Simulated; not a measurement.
## 23Na NMR of paramagnetic Na2MnCl4

How far does Mn shift the 23Na and 35Cl resonances of Na2MnCl4 at 340 K?

Main program and level: unnamed code; DFT, PBEsol+U, plane-wave PAW, default files (PAW set soft_2), collinear spin, scalar-relativistic.

**1. The structure**

Symmetry: Pbam, No. 55, orthorhombic system. Conventional cell: a = 6.930 Å, b = 11.860 Å, c = 3.860 Å, α = 90.00°, β = 90.00°, γ = 90.00°. Mn has 6 Cl at 2.50 to 2.59 Å nearest. Nearest to Cl lie 2 Mn at 2.59 Å and 3 Na at 2.92 to 3.42 Å. Cl has 1 Mn at 2.50 Å and 4 Na at 2.79 to 2.81 Å nearest. Nearest to Na lie 7 Cl at 2.79 to 3.42 Å. Farther neighbours and most contacts between anions are not listed.

The cell is an entry of the Crystallography Open Database; it need not be the form that is stable at ambient conditions. The atoms were relaxed beforehand at this level of theory at fixed cell, with all moments parallel.

**2. The ferromagnetic state**

The hyperfine field is read from the state with all Mn moments parallel, which stands for the saturated paramagnet. A Hubbard U holds the open shell closer to the ion than the plain functional does, which changes how much spin reaches the ligands.

input.yaml

```yaml
crystal:
  lattice:
    - [6.93, 0.0, 0.0]
    - [0.0, 11.86, 0.0]
    - [0.0, 0.0, 3.86]
  atoms:
    - { symbol: Mn, position: [0.5, 0.5, 0.0], spin: 5.0 }
    - { symbol: Mn, position: [0.0, 0.0, 0.0], spin: 5.0 }
    - { symbol: Cl, position: [0.2623846648, 0.456290457, 0.5] }
    - { symbol: Cl, position: [0.7376153352, 0.543709543, 0.5] }
    - { symbol: Cl, position: [0.7623846648, 0.043709543, 0.5] }
    - { symbol: Cl, position: [0.2376153352, 0.956290457, 0.5] }
    - { symbol: Cl, position: [0.3766172946, 0.6978141037, 0.0] }
    - { symbol: Cl, position: [0.6233827054, 0.3021858963, 0.0] }
    - { symbol: Cl, position: [0.8766172946, 0.8021858963, 0.0] }
    - { symbol: Cl, position: [0.1233827054, 0.1978141037, 0.0] }
    - { symbol: Na, position: [0.0865738068, 0.6813395356, 0.5] }
    - { symbol: Na, position: [0.9134261932, 0.3186604644, 0.5] }
    - { symbol: Na, position: [0.5865738068, 0.8186604644, 0.5] }
    - { symbol: Na, position: [0.4134261932, 0.1813395356, 0.5] }
magnetization:
  spin_polarized: true
kpoints:
  mp_grid: { grid: [3, 2, 5] }
scf:
  lower_state_search: "off"
  occupations: { method: fermi_dirac, width: 0.02 }
hamiltonian:
  xc: pbesol
  hubbard: [{ species: Mn, l: d, u_eff: 3.9 }]
output:
  efg:
    contact_densities: true
    quadrupole_moments_barn: { Mn: 0.33, Cl: -0.08112, Na: 0.104 }
  forces: false
  write_density: true
  write_potential: true
  elf: true
  volumetric_format: npy
```

Started as:

```bash
$ dft run input.yaml --threads 4 --pin off --max-ram 8192MiB --backend cpu --events-out ev --progress --plain --runs-dir out
```

Numbers of over 12 decimals in the logs are rounded to 6 here.

The log of the run:

```text
[a pick of lines, long numbers rounded; other set-up, energy and force rows are left out]
Functional definition: PBEsol
Crystal: 14 atoms, lattice volume = 317.253 Å³
Basis set: ecut = 420 eV, 6217 PW (Γ)
Symmetry: 8 space group operations
Magnetic group: BNS 55.353 (UNI 451), of the structure as read, at distance tolerance 6.8e-5 Å
k-points: 12 of 30
Functional: x = pbesol(κ = 0.804, μ = 0.123457), c = pbesol(β = 0.046)
SCF iter   1: F=—  HF=-22158.945741 eV  |F-HF|=—  |Δ(HF+E_count)|=         —  Δρ=1.05e-1 (↑5.39e-2 ↓1.05e-1)  dr2=9.12e1  dr2_m=2.36e0  M=8.815 μB ∫|m|=8.815 μB  β_m=0.30  ethr=3.10e-3  ⟨swp⟩=6.7  Hψ=7351  notcnv=0  defer=30
preconditioner: auto → Kerker (q_TF=auto, 2.327 Å⁻¹)  [metal: Δε(μ)=0.006 eV  Ē_g=10.366 eV  σ=0.020 eV  W_gap=0.08  n_scr=70 (ndim 8)  ℏωp=17.9 eV  f_vac=0.028  D(μ)=15.84/eV (n_scr^D=142)]
SCF iter   2: F=—  HF=-22148.751711 eV  |F-HF|=—  |Δ(HF+E_count)|=    1.02e1  Δρ=1.82e-2 (↑1.82e-2 ↓1.76e-2)  dr2=4.51e0  dr2_m=1.46e-2  M=10.000 μB ∫|m|=10.003 μB  β_m=0.30  ethr=3.10e-3  ⟨swp⟩=3.5  Hψ=4480  notcnv=0  defer=250
preconditioner: auto → Resta (q_TF=auto, 2.327 Å⁻¹)  ε∞=3.7  [insulator: Δε(μ)=3.183 eV  Ē_g=10.976 eV  σ=0.020 eV  W_gap=1.00  n_scr=70 (ndim 8)  ℏωp=17.9 eV  f_vac=0.028  D(μ)=0.00/eV (n_scr^D=0)  ε∞_Penn≈3.7]
SCF iter   3: F=—  HF=-22147.519360 eV  |F-HF|=—  |Δ(HF+E_count)|=    1.23e0  Δρ=1.16e-2 (↑1.16e-2 ↓1.08e-2)  dr2=2.11e0  dr2_m=1.16e-2  M=10.000 μB ∫|m|=10.005 μB  β_m=0.30  ethr=3.10e-3  ⟨swp⟩=2.6  Hψ=2767  notcnv=0  defer=252
SCF iter   4: F=—  HF=-22147.068809 eV  |F-HF|=—  |Δ(HF+E_count)|=   4.51e-1  Δρ=8.01e-3 (↑8.01e-3 ↓7.53e-3)  dr2=1.09e0  dr2_m=6.74e-3  M=10.000 μB ∫|m|=10.008 μB  β_m=0.65  ethr=1.73e-3  ⟨swp⟩=2.3  Hψ=2174  notcnv=0  defer=246
SCF iter   5: F=—  HF=-22146.688048 eV  |F-HF|=—  |Δ(HF+E_count)|=   3.81e-1  Δρ=1.57e-3 (↑1.57e-3 ↓1.53e-3)  dr2=6.75e-2  dr2_m=4.51e-4  M=10.000 μB ∫|m|=10.021 μB  β_m=0.77  ethr=8.91e-4  ⟨swp⟩=3.2  Hψ=3315  notcnv=0  defer=244
SCF iter   6: F=—  HF=-22146.677936 eV  |F-HF|=—  |Δ(HF+E_count)|=   1.01e-2  Δρ=1.63e-3 (↑1.63e-3 ↓7.36e-4)  dr2=1.62e-2  dr2_m=8.36e-4  M=10.000 μB ∫|m|=10.025 μB  β_m=0.71  ethr=5.54e-5  ⟨swp⟩=3.4  Hψ=3657  notcnv=0  defer=251
SCF iter   7: F=—  HF=-22146.676176 eV  |F-HF|=—  |Δ(HF+E_count)|=   1.76e-3  Δρ=4.67e-4 (↑4.67e-4 ↓3.12e-4)  dr2=2.03e-3  dr2_m=5.00e-5  M=10.000 μB ∫|m|=10.025 μB  β_m=0.78  ethr=1.32e-5  ⟨swp⟩=3.0  Hψ=3544  notcnv=0  defer=251
SCF iter   8: F=—  HF=-22146.677848 eV  |F-HF|=—  |Δ(HF+E_count)|=   1.67e-3  Δρ=1.40e-4 (↑1.40e-4 ↓1.23e-4)  dr2=3.74e-4  dr2_m=2.03e-6  M=10.000 μB ∫|m|=10.024 μB  β_m=0.89  ethr=1.66e-6  ⟨swp⟩=2.1  Hψ=2645  notcnv=0  defer=251
SCF iter   9: F=—  HF=-22146.678357 eV  |F-HF|=—  |Δ(HF+E_count)|=   5.09e-4  Δρ=4.85e-5 (↑4.85e-5 ↓3.05e-5)  dr2=2.48e-5  dr2_m=1.22e-6  M=10.000 μB ∫|m|=10.024 μB  β_m=0.94  ethr=3.07e-7  ⟨swp⟩=2.0  Hψ=3042  notcnv=0  defer=251
SCF iter  10: F=—  HF=-22146.678143 eV  |F-HF|=—  |Δ(HF+E_count)|=   2.15e-4  Δρ=2.07e-5 (↑2.07e-5 ↓1.64e-5)  dr2=4.61e-6  dr2_m=5.00e-8  M=10.000 μB ∫|m|=10.024 μB  β_m=0.97  ethr=2.03e-8  ⟨swp⟩=2.0  Hψ=3041  notcnv=0  defer=251
SCF iter  11: F=—  HF=-22146.678150 eV  |F-HF|=—  |Δ(HF+E_count)|=   6.94e-6  Δρ=7.73e-6 (↑7.73e-6 ↓2.57e-6)  dr2=2.46e-7  dr2_m=3.26e-8  M=10.000 μB ∫|m|=10.024 μB  β_m=0.99  ethr=3.78e-9  ⟨swp⟩=2.0  Hψ=2920  notcnv=0  defer=251
SCF iter  12: F=-22146.678150 eV  HF=-22146.678150 eV  |F-HF|=7.06e-9  |Δ(HF+E_count)|=   3.04e-7  Δρ=1.13e-6 (↑1.13e-6 ↓9.88e-7)  dr2=1.72e-8  dr2_m=1.12e-10  M=10.000 μB ∫|m|=10.024 μB  ethr=8.20e-11  ⟨swp⟩=12.6  Hψ=8736  notcnv=0
SCF 1 converged in 12 iterations: F = -22146.678150 eV  dr2 = 1.72e-8
SCF converged after 12 iterations
Magnetization: 10.0000 μB (66.0000 up, 56.0000 down)
Absolute magnetization: 10.0246 μB (∫|ρ↑−ρ↓|, with the PAW one-centre terms)
Per-site moments (μB) at R_I (Å): [(4.456122, 1.030025), (4.456122, 1.030025), (0.038507, 1.068142), (0.038507, 1.068142), (0.038507, 1.068142), (0.038507, 1.068142), (0.019871, 1.030025), (0.019871, 1.030025), (0.019871, 1.030025), (0.019871, 1.030025), (0.00184683, 1.152285), (0.00184683, 1.152285), (0.00184683, 1.152285), (0.00184683, 1.152285)]
Free energy (F): -22146.678150 eV
Fermi energy:    4.822809 eV
--- PAW observables at the nuclei: V_zz in 10²¹ V/m², potentials from the cell's mean, atoms counted from 1 ---
  atom   1  Mn V_zz =    -2.252563   η = 0.7176   by run symmetry: allowed   C_q = -17.9740 MHz
            electrostatic potential = -3022.615267 V   contact ρ = 87575.537871 e/Å³   contact ρ_s (e/Å³): all electrons -3.796406, valence +6.067366
  atom   2  Mn V_zz =    -2.252563   η = 0.7176   by run symmetry: allowed   C_q = -17.9740 MHz
            electrostatic potential = -3022.615267 V   contact ρ = 87575.537871 e/Å³   contact ρ_s (e/Å³): all electrons -3.796406, valence +6.067366
  atom   3  Cl V_zz =    -5.126661   η = 0.3676   by run symmetry: allowed   C_q = +10.0558 MHz
            electrostatic potential = -1773.222946 V   contact ρ = 24017.040986 e/Å³   contact ρ_s (e/Å³): all electrons +0.718421, valence +0.729329
  atom   4  Cl V_zz =    -5.126661   η = 0.3676   by run symmetry: allowed   C_q = +10.0558 MHz
            electrostatic potential = -1773.222946 V   contact ρ = 24017.040986 e/Å³   contact ρ_s (e/Å³): all electrons +0.718421, valence +0.729329
  atom   5  Cl V_zz =    -5.126661   η = 0.3676   by run symmetry: allowed   C_q = +10.0558 MHz
            electrostatic potential = -1773.222946 V   contact ρ = 24017.040986 e/Å³   contact ρ_s (e/Å³): all electrons +0.718421, valence +0.729329
  atom   6  Cl V_zz =    -5.126661   η = 0.3676   by run symmetry: allowed   C_q = +10.0558 MHz
            electrostatic potential = -1773.222946 V   contact ρ = 24017.040986 e/Å³   contact ρ_s (e/Å³): all electrons +0.718421, valence +0.729329
  atom   7  Cl V_zz =    +4.139722   η = 0.0892   by run symmetry: allowed   C_q = -8.1200 MHz
            electrostatic potential = -1773.344614 V   contact ρ = 24016.302363 e/Å³   contact ρ_s (e/Å³): all electrons +0.346452, valence +0.352769
  atom   8  Cl V_zz =    +4.139722   η = 0.0892   by run symmetry: allowed   C_q = -8.1200 MHz
            electrostatic potential = -1773.344614 V   contact ρ = 24016.302363 e/Å³   contact ρ_s (e/Å³): all electrons +0.346452, valence +0.352769
  atom   9  Cl V_zz =    +4.139722   η = 0.0892   by run symmetry: allowed   C_q = -8.1200 MHz
            electrostatic potential = -1773.344614 V   contact ρ = 24016.302363 e/Å³   contact ρ_s (e/Å³): all electrons +0.346452, valence +0.352769
  atom  10  Cl V_zz =    +4.139722   η = 0.0892   by run symmetry: allowed   C_q = -8.1200 MHz
            electrostatic potential = -1773.344614 V   contact ρ = 24016.302363 e/Å³   contact ρ_s (e/Å³): all electrons +0.346452, valence +0.352769
  atom  11  Na V_zz =    -0.399999   η = 0.9380   by run symmetry: allowed   C_q = -1.0059 MHz
            electrostatic potential = -975.885863 V   contact ρ = 5875.810982 e/Å³   contact ρ_s (e/Å³): all electrons +0.031659, valence +0.030696
  atom  12  Na V_zz =    -0.399999   η = 0.9380   by run symmetry: allowed   C_q = -1.0059 MHz
            electrostatic potential = -975.885863 V   contact ρ = 5875.810982 e/Å³   contact ρ_s (e/Å³): all electrons +0.031659, valence +0.030696
  atom  13  Na V_zz =    -0.399999   η = 0.9380   by run symmetry: allowed   C_q = -1.0059 MHz
            electrostatic potential = -975.885863 V   contact ρ = 5875.810982 e/Å³   contact ρ_s (e/Å³): all electrons +0.031659, valence +0.030696
  atom  14  Na V_zz =    -0.399999   η = 0.9380   by run symmetry: allowed   C_q = -1.0059 MHz
            electrostatic potential = -975.885863 V   contact ρ = 5875.810982 e/Å³   contact ρ_s (e/Å³): all electrons +0.031659, valence +0.030696
--- Band table (eV; the first three rows and the last of 24) ---
  k-point 0 ↑: bands = ["-77.3452", "-77.3452", "-46.7282", "-46.7282", "-46.7277", "-46.7277", "-46.2371", "-46.2371", "-46.2115", "-46.2115", "-46.1860", "-46.1860", "-18.8214", "-18.8205", "-18.8191", "-18.8167", "-18.8132", "-18.8132", "-18.8131", "-18.8118", "-18.8107", "-18.8106", "-18.7992", "-18.7984", "-11.2077", "-11.0256", "-10.7794", "-10.6641", "-10.5765", "-10.5659", "-10.5592", "-10.4723", "-1.6491", " [...]
  k-point 1 ↑: bands = ["-77.3452", "-77.3452", "-46.7280", "-46.7280", "-46.7276", "-46.7275", "-46.2370", "-46.2370", "-46.2123", "-46.2123", "-46.1859", "-46.1859", "-18.8215", "-18.8211", "-18.8202", "-18.8190", "-18.8175", "-18.8163", "-18.8162", "-18.8153", "-18.8114", "-18.8105", "-18.7984", "-18.7976", "-11.0903", "-10.9325", "-10.7227", "-10.6329", "-10.5728", "-10.5618", "-10.5419", "-10.4664", "-1.4627", " [...]
  k-point 2 ↑: bands = ["-77.3451", "-77.3451", "-46.7278", "-46.7278", "-46.7273", "-46.7273", "-46.2369", "-46.2369", "-46.2136", "-46.2136", "-46.1859", "-46.1859", "-18.8329", "-18.8327", "-18.8256", "-18.8254", "-18.8185", "-18.8168", "-18.8167", "-18.8144", "-18.8082", "-18.8079", "-18.7970", "-18.7963", "-10.8292", "-10.7534", "-10.6244", "-10.6196", "-10.5804", "-10.5692", "-10.5342", "-10.4561", "-1.4666", " [...]
  k-point 11 ↓: bands = ["-72.3771", "-72.3771", "-46.7269", "-46.7269", "-46.7266", "-46.7266", "-41.3489", "-41.3489", "-41.3275", "-41.3275", "-41.3014", "-41.3014", "-18.8300", "-18.8300", "-18.8264", "-18.8264", "-18.8169", "-18.8169", "-18.8146", "-18.8146", "-18.8040", "-18.8040", "-18.7983", "-18.7983", "-10.6908", "-10.6908", "-10.5240", "-10.5240", "-10.4959", "-10.4959", "-10.4417", "-10.4417", "-0.6066",  [...]
Occupation matrices written to <dir>
```

Run time: 18 s. Hardware: 4 threads of Arm Neoverse V1, shared host; peak memory 1.2 GiB.

The cell holds 10.00 μB on 2 Mn, so S = 2.50. The contact field is B = (2μ₀/3) μB ρ_s, 7.769 T for 1 e/Å³, and A_iso = γB/(2πS) sums over all ions. The valence part leaves out the polarisation of the shells that the files keep in the core (H has none; for Li and Na most or all inner electrons count as valence):

| site | atom | atoms in cell | links to Mn | field (T) | valence part (T) | A_iso (MHz) |
| --- | --- | --- | --- | --- | --- | --- |
| Na | 11 | 4 | 6 Mn through links of 90 to 95° (4), 100 to 108° (4) and 130° (2) | 0.246 | 0.238 | 1.11 |
| Cl(1) | 3 | 4 | bonded to 2 Mn at 2.59 Å | 5.58 | 5.67 | 9.32 |
| Cl(2) | 7 | 4 | bonded to 1 Mn at 2.50 Å | 2.69 | 2.74 | 4.50 |

Spin density in the ab plane at fractional z = 0.500, with atoms of Cl and Na within 0.2 Å of it.

Ten even steps from '0' (-0.03 × 1e-2 e/Å³) to '9' (1.78 × 1e-2 e/Å³), each cell a mean:
```
0029544210001243100
0039644210000000000
0003332100000000000
0000000000000000000
0000000000000000000
0000000000000000000
0000000000000000000
0000000000000000000
0000000000000111100
0000000000003643210
0000110000007835320
0012574000005974210
0124459200000342100
0124559300000000000
0012333000000000000
0000000000000000000
0000000000000000000
0000000000000000000
0000000000000000000
0000000000000000000
0000000000001111000
0000000000012346300
0000110000013537710
1004752100012479500
```
Columns run along a (6.9 Å), rows up along b (11.9 Å). Atoms in or near the plane, at fractional coordinates: Cl at (0.26, 0.46), Cl at (0.74, 0.54), Cl at (0.76, 0.04), Cl at (0.24, 0.96), Na at (0.09, 0.68), Na at (0.91, 0.32), Na at (0.59, 0.82), Na at (0.41, 0.18).

**3. One ion reversed at a time**

Above the ordering point the moments are not free: their couplings set the Weiss constant, which scales every shift. Reversing one ion measures these couplings, and shows at once how much of each shift that ion sends.

Edit input.yaml of step 2 so:

```diff
@@ -6,4 +6,4 @@
   atoms:
-    - { symbol: Mn, position: [0.5, 0.5, 0.0], spin: 5.0 }
-    - { symbol: Mn, position: [0.0, 0.0, 0.0], spin: 5.0 }
+    - { symbol: Mn, position: [0.5, 0.5, 0.0], spin: -4.5 }
+    - { symbol: Mn, position: [0.0, 0.0, 0.0], spin: 4.5 }
     - { symbol: Cl, position: [0.2623846648, 0.456290457, 0.5] }
@@ -35,5 +35 @@
   forces: false
-  write_density: true
-  write_potential: true
-  elf: true
-  volumetric_format: npy
```

The log of the run:

```text
[a pick of lines, long numbers rounded; other set-up, energy and force rows are left out]
[...]
atom   1  Mn V_zz =    -2.252566   η = 0.7176   by run symmetry: allowed   C_q = -17.9740 MHz
[...]
atom   2  Mn V_zz =    -2.252582   η = 0.7176   by run symmetry: allowed   C_q = -17.9742 MHz
[...]
atom   3  Cl V_zz =    -5.127485   η = 0.3675   by run symmetry: allowed   C_q = +10.0574 MHz
[...]
atom   4  Cl V_zz =    -5.127485   η = 0.3675   by run symmetry: allowed   C_q = +10.0574 MHz
[...]
atom   5  Cl V_zz =    -5.127577   η = 0.3675   by run symmetry: allowed   C_q = +10.0576 MHz
[...]
atom   6  Cl V_zz =    -5.127577   η = 0.3675   by run symmetry: allowed   C_q = +10.0576 MHz
[...]
atom   7  Cl V_zz =    +4.143136   η = 0.0889   by run symmetry: allowed   C_q = -8.1266 MHz
[...]
atom   8  Cl V_zz =    +4.143136   η = 0.0889   by run symmetry: allowed   C_q = -8.1266 MHz
[...]
atom   9  Cl V_zz =    +4.143240   η = 0.0889   by run symmetry: allowed   C_q = -8.1269 MHz
[...]
atom  10  Cl V_zz =    +4.143240   η = 0.0889   by run symmetry: allowed   C_q = -8.1269 MHz
[...]
atom  11  Na V_zz =    -0.399921   η = 0.9382   by run symmetry: allowed   C_q = -1.0057 MHz
[...]
atom  12  Na V_zz =    -0.399921   η = 0.9382   by run symmetry: allowed   C_q = -1.0057 MHz
[...]
atom  13  Na V_zz =    -0.399922   η = 0.9382   by run symmetry: allowed   C_q = -1.0057 MHz
[...]
atom  14  Na V_zz =    -0.399922   η = 0.9382   by run symmetry: allowed   C_q = -1.0057 MHz
[...]
Occupation matrices written to <dir>
```

Wall time 15 s (4 threads); peak memory 1.2 GiB; 56 s of CPU time.

The parallel state has -22146.6781 eV at zero smearing. Each flip reverses one ion with all its periodic images. It gives an energy and, by half the change of the contact field, the share of that set of ions in each shift at 340 K (ppm; atoms of one site can get unlike shares):

| atom reversed | energy (eV) | change (meV) | Na | Cl(1) | Cl(2) |
| --- | --- | --- | --- | --- | --- |
| Mn1 | -22146.6789 | -0.8 | 312 / 822 | 398 / 25300 | 432 / 12000 |

In mean-field theory Θ = ΔE (S + 1) / (6 S k_B): Θ = -2 K. Couplings between an ion and its own images are missing, and in this cell images lie no farther than 1.2 times the shortest distance between magnetic ions, so couplings that may matter are lost and this Θ is not relied on. Θ = 0 is used for the shifts.

(Continued in part 2 of 2.)

[Logs are printed without paths, hosts, clocks, repeated set-up lines and the standing remarks that a program may print on its own settings, such as how far it seeks lower states.]

[Hosts, paths, dates, database ids (printed as entryN), source tags and the programs' standing remarks are cut or masked in the printed files.]
